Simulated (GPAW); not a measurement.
Consider SnP (I4mm).

```xyz
2
Lattice="-1.9155 1.9155 2.9815 1.9155 -1.9155 2.9815 1.9155 1.9155 -2.9815" Properties=species:S:1:pos:R:3 pbc="T T T"
Sn    0.0000    0.0000    0.0000
P     0.0000    0.0000    2.5522
```

Absorber: atom 1, with 1 P at 2.55 Å and 4 P at 2.74 Å (distorted square pyramidal, site symmetry 4mm). Method: GPAW, LDA, excited-electron core hole (neutral cell), 8-atom cell with 5.4 Å between holes, 5×5×5 k points, dipole transitions, Gaussian full width 8.49 eV.

Where do the maxima of the Sn K edge fall?

Main maxima up to 26 eV above the zero (height): 4.4 eV (1.25). A K edge sees empty p states on the absorber. 

The Sn K spectrum (energy from the lowest empty level; intensity scaled to a mean of 1 over the first 20 eV; polarised curves are means over the symmetry-equivalent atoms):

```
E (eV)  isotropic  ε ⊥ c  ε ∥ c
  -2.0       0.49   0.49   0.48
  -1.5       0.57   0.58   0.56
  -1.0       0.66   0.66   0.65
  -0.5       0.74   0.75   0.73
   0.0       0.83   0.83   0.82
   0.5       0.91   0.92   0.90
   1.0       0.99   0.99   0.97
   1.5       1.06   1.06   1.04
   2.0       1.12   1.13   1.10
   2.5       1.16   1.18   1.14
   3.0       1.20   1.22   1.18
   3.5       1.23   1.25   1.20
   4.0       1.24   1.26   1.21
   4.5       1.25   1.27   1.21
   5.0       1.24   1.27   1.20
   5.5       1.23   1.25   1.18
   6.0       1.21   1.23   1.16
   6.5       1.18   1.21   1.14
   7.0       1.16   1.18   1.11
   7.5       1.13   1.15   1.09
   8.0       1.10   1.11   1.06
   8.5       1.07   1.08   1.04
   9.0       1.04   1.05   1.02
   9.5       1.01   1.02   1.00
  10.0       0.99   0.99   0.98
  10.5       0.97   0.97   0.97
  11.0       0.95   0.95   0.95
  11.5       0.93   0.93   0.94
  12.0       0.92   0.92   0.93
  12.5       0.91   0.90   0.92
  13.0       0.90   0.89   0.91
  13.5       0.89   0.89   0.90
  14.0       0.88   0.88   0.89
  14.5       0.88   0.87   0.88
  15.0       0.87   0.87   0.87
  15.5       0.86   0.86   0.86
  16.0       0.86   0.86   0.85
  16.5       0.85   0.85   0.84
  17.0       0.84   0.85   0.83
  17.5       0.83   0.84   0.82
  18.0       0.82   0.83   0.82
  18.5       0.82   0.82   0.82
  19.0       0.81   0.80   0.82
  19.5       0.80   0.79   0.82
  20.0       0.79   0.78   0.83
  20.5       0.79   0.76   0.83
  21.0       0.78   0.75   0.85
  21.5       0.78   0.74   0.86
  22.0       0.77   0.73   0.87
  22.5       0.77   0.72   0.88
  23.0       0.77   0.71   0.90
  23.5       0.78   0.71   0.91
  24.0       0.78   0.71   0.92
  24.5       0.78   0.71   0.93
  25.0       0.79   0.71   0.93
  25.5       0.79   0.72   0.93
  26.0       0.79   0.73   0.93
  26.5       0.80   0.74   0.92
  27.0       0.80   0.75   0.91
  27.5       0.81   0.76   0.90
  28.0       0.81   0.77   0.88
  28.5       0.81   0.78   0.86
  29.0       0.81   0.79   0.84
  29.5       0.81   0.80   0.82
  30.0       0.80   0.80   0.80
```

The script folds with a Gaussian, whereas the core hole's own line is a Lorentzian, so the onset is too steep and the first peak too high. The primitive cell holds an odd number of electrons, so a spin-paired run has to come out metallic; that is right for a metal, but some such compounds are magnetic or distorted insulators. The holes are only 5.4 Å apart, so the shape is probably not converged with cell size; no larger cell was run here. The structure is a published determination, not relaxed.

Wall times of the underlying runs (GPAW, LDA, SnP, cutoff 430 eV), all on 2 MPI ranks of Arm Neoverse V1, shared host:

| run | atoms | k-mesh | spectrum's k-mesh | empty bands | core hole | wall time |
| --- | --- | --- | --- | --- | --- | --- |
| SCF | 2 | 9×9×9 | – | – | – | 11 s |
| core-level spectrum | 8 | 5×5×5 | 5×5×5 | 107 | XCH | 3.7 min |

[Banner, clock and machine lines of the logs are left out without a mark of their own.]

[Logs are printed without paths, hosts, clocks, repeated set-up lines and the standing remarks that a program may print on its own settings, such as how far it seeks lower states.]

[Hosts, paths, dates, database ids (printed as entryN), source tags and the programs' standing remarks are cut or masked in the printed files.]

[Lists of maxima count a maximum above −3 eV only where it reaches 4 % of the highest in the window and stands out from its surroundings by 2 % of it (1.5 % where it reaches 55 %); shoulders and weaker maxima are passed over, and of the rest the first, up to two pre-edge ones and the few strongest are named.]
